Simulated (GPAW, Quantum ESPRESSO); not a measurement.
Consider NaHO (Cmcm).

```
Na O H
1.0
     1.68429   -5.45126    0.00000
     1.68429    5.45126    0.00000
     0.00000    0.00000    3.35314
Na O H
2 2 2
Direct
  0.66069 0.33931 0.25000
  0.33931 0.66069 0.75000
  0.13047 0.86953 0.75000
  0.86953 0.13047 0.25000
  0.95804 0.04196 0.25000
  0.04196 0.95804 0.75000
```

Absorber: atom 3, with 1 H at 0.97 Å, 1 Na at 2.28 Å and 4 Na at 2.40 Å (distorted octahedral, site symmetry m2m). Method: Quantum ESPRESSO XSpectra, LDA, full core hole (charged cell), 12-atom cell with 4.8 Å between holes, 5×5×4 k points, dipole transitions, Lorentzian half width 0.3 eV up to 4 eV, rising linearly to 2.5 eV at 25 eV (counted from xe0, 1.1 eV below the zero used here).

Question: Predict the near-edge structure at the O K edge.

Main maxima up to 24 eV above the zero (height): 1.7 eV (1.45), 3.2 eV (1.13), 4.0 eV (1.42), 6.3 eV (1.63) and 13.9 eV (1.04). A K edge sees empty p states on the absorber. The total-energy difference plus the lowest empty eigenvalue puts the zero at 534.34 eV. One term is added: -8.83 eV, since the hole is spin-paired here and a spin-polarised one costs that much less in the free atom (computed apart). The photon energy is then 525.51 eV. The functional and the charged cell's background leave an error in such absolute values: in the free atom LDA prices this hole 4.1 eV below PBE (computed apart), and PBE is itself good to a few eV.

The O K spectrum (energy from the lowest empty level; intensity scaled to a mean of 1 over the first 20 eV; the points at xe0, where the cut of filled states can leave a spike, are interpolated; polarised curves are means over the symmetry-equivalent atoms):

| E (eV) | isotropic | ε ∥ x | ε ∥ y | ε ∥ z |
| --- | --- | --- | --- | --- |
| -2.0 | 0.04 | 0.02 | 0.07 | 0.02 |
| -1.4 | 0.05 | 0.02 | 0.10 | 0.02 |
| -0.8 | 0.07 | 0.03 | 0.15 | 0.03 |
| -0.2 | 0.12 | 0.04 | 0.28 | 0.04 |
| 0.4 | 0.30 | 0.07 | 0.75 | 0.07 |
| 1.0 | 0.66 | 0.11 | 1.72 | 0.13 |
| 1.6 | 1.29 | 0.19 | 3.46 | 0.21 |
| 2.2 | 0.99 | 0.19 | 2.57 | 0.22 |
| 2.8 | 0.81 | 0.53 | 1.25 | 0.66 |
| 3.4 | 1.08 | 0.76 | 1.51 | 0.96 |
| 4.0 | 1.42 | 0.92 | 2.43 | 0.90 |
| 4.6 | 1.32 | 0.99 | 2.06 | 0.91 |
| 5.2 | 1.33 | 0.86 | 2.26 | 0.87 |
| 5.8 | 1.55 | 1.02 | 2.38 | 1.26 |
| 6.4 | 1.63 | 1.27 | 2.03 | 1.58 |
| 7.0 | 1.59 | 1.53 | 1.66 | 1.58 |
| 7.6 | 1.37 | 1.53 | 1.26 | 1.31 |
| 8.2 | 1.05 | 1.21 | 0.94 | 0.99 |
| 8.8 | 0.80 | 0.89 | 0.79 | 0.74 |
| 9.4 | 0.72 | 0.75 | 0.76 | 0.64 |
| 10.0 | 0.72 | 0.77 | 0.79 | 0.61 |
| 10.6 | 0.77 | 0.86 | 0.84 | 0.61 |
| 11.2 | 0.82 | 0.92 | 0.88 | 0.66 |
| 11.8 | 0.85 | 0.89 | 0.94 | 0.73 |
| 12.4 | 0.90 | 0.84 | 1.06 | 0.82 |
| 13.0 | 0.98 | 0.82 | 1.21 | 0.92 |
| 13.6 | 1.04 | 0.81 | 1.32 | 0.98 |
| 14.2 | 1.03 | 0.77 | 1.36 | 0.98 |
| 14.8 | 0.99 | 0.73 | 1.32 | 0.93 |
| 15.4 | 0.94 | 0.72 | 1.23 | 0.89 |
| 16.0 | 0.91 | 0.73 | 1.14 | 0.87 |
| 16.6 | 0.90 | 0.76 | 1.07 | 0.87 |
| 17.2 | 0.90 | 0.80 | 1.04 | 0.86 |
| 17.8 | 0.90 | 0.84 | 1.03 | 0.84 |
| 18.4 | 0.90 | 0.88 | 1.01 | 0.82 |
| 19.0 | 0.89 | 0.89 | 0.99 | 0.80 |
| 19.6 | 0.87 | 0.88 | 0.96 | 0.77 |
| 20.2 | 0.84 | 0.85 | 0.94 | 0.74 |
| 20.8 | 0.81 | 0.81 | 0.91 | 0.72 |
| 21.4 | 0.78 | 0.76 | 0.88 | 0.70 |
| 22.0 | 0.75 | 0.71 | 0.84 | 0.69 |
| 22.6 | 0.72 | 0.68 | 0.80 | 0.68 |
| 23.2 | 0.69 | 0.65 | 0.75 | 0.66 |
| 23.8 | 0.66 | 0.62 | 0.70 | 0.64 |
| 24.4 | 0.63 | 0.61 | 0.65 | 0.62 |
| 25.0 | 0.60 | 0.59 | 0.61 | 0.60 |
| 25.6 | 0.58 | 0.58 | 0.57 | 0.59 |
| 26.2 | 0.56 | 0.56 | 0.55 | 0.57 |
| 26.8 | 0.54 | 0.54 | 0.53 | 0.55 |
| 27.4 | 0.52 | 0.52 | 0.51 | 0.54 |
| 28.0 | 0.51 | 0.50 | 0.50 | 0.53 |
| 28.6 | 0.50 | 0.49 | 0.50 | 0.52 |
| 29.2 | 0.50 | 0.49 | 0.49 | 0.52 |
| 29.8 | 0.50 | 0.49 | 0.48 | 0.53 |
| 30.4 | 0.50 | 0.50 | 0.47 | 0.53 |
| 31.0 | 0.50 | 0.50 | 0.47 | 0.53 |
| 31.6 | 0.50 | 0.51 | 0.48 | 0.53 |

The holes are only 4.8 Å apart, so the shape is probably not converged with cell size; no larger cell was run here. The structure is a computed Materials Project entry and may be a hypothetical form.

Run times and hardware (LDA, NaHO, cutoff 62 Ry), on shared hosts:

| program | run | atoms | k-mesh | core hole | hardware | wall time |
| --- | --- | --- | --- | --- | --- | --- |
| Quantum ESPRESSO's pw.x | SCF | 6 | 8×8×8 | – | 4 MPI ranks of Arm Neoverse V2 | 44 s |
| Quantum ESPRESSO's pw.x | SCF | 12 | 4×4×4 | FCH | 4 MPI ranks of Arm Neoverse V2 | 33 s |
| Quantum ESPRESSO's xspectra.x | a stored spectrum broadened anew | 12 | 5×5×4 | FCH | 1 thread of Arm Neoverse V2 | 6.7 s |

Each time is that of one step. Some steps read the files of earlier runs, which need not all be listed here.

[Banner, clock and machine lines of the logs are left out without a mark of their own.]

[Logs are printed without paths, hosts, clocks, repeated set-up lines and the standing remarks that a program may print on its own settings, such as how far it seeks lower states.]

[Hosts, paths, dates, database ids (printed as entryN), source tags and the programs' standing remarks are cut or masked in the printed files.]

[Lists of maxima count a maximum above −3 eV only where it reaches 4 % of the highest in the window and stands out from its surroundings by 2 % of it (1.5 % where it reaches 55 %); shoulders and weaker maxima are passed over, and of the rest the first, up to two pre-edge ones and the few strongest are named.]

[This study's Quantum ESPRESSO runs used version 7.5.]
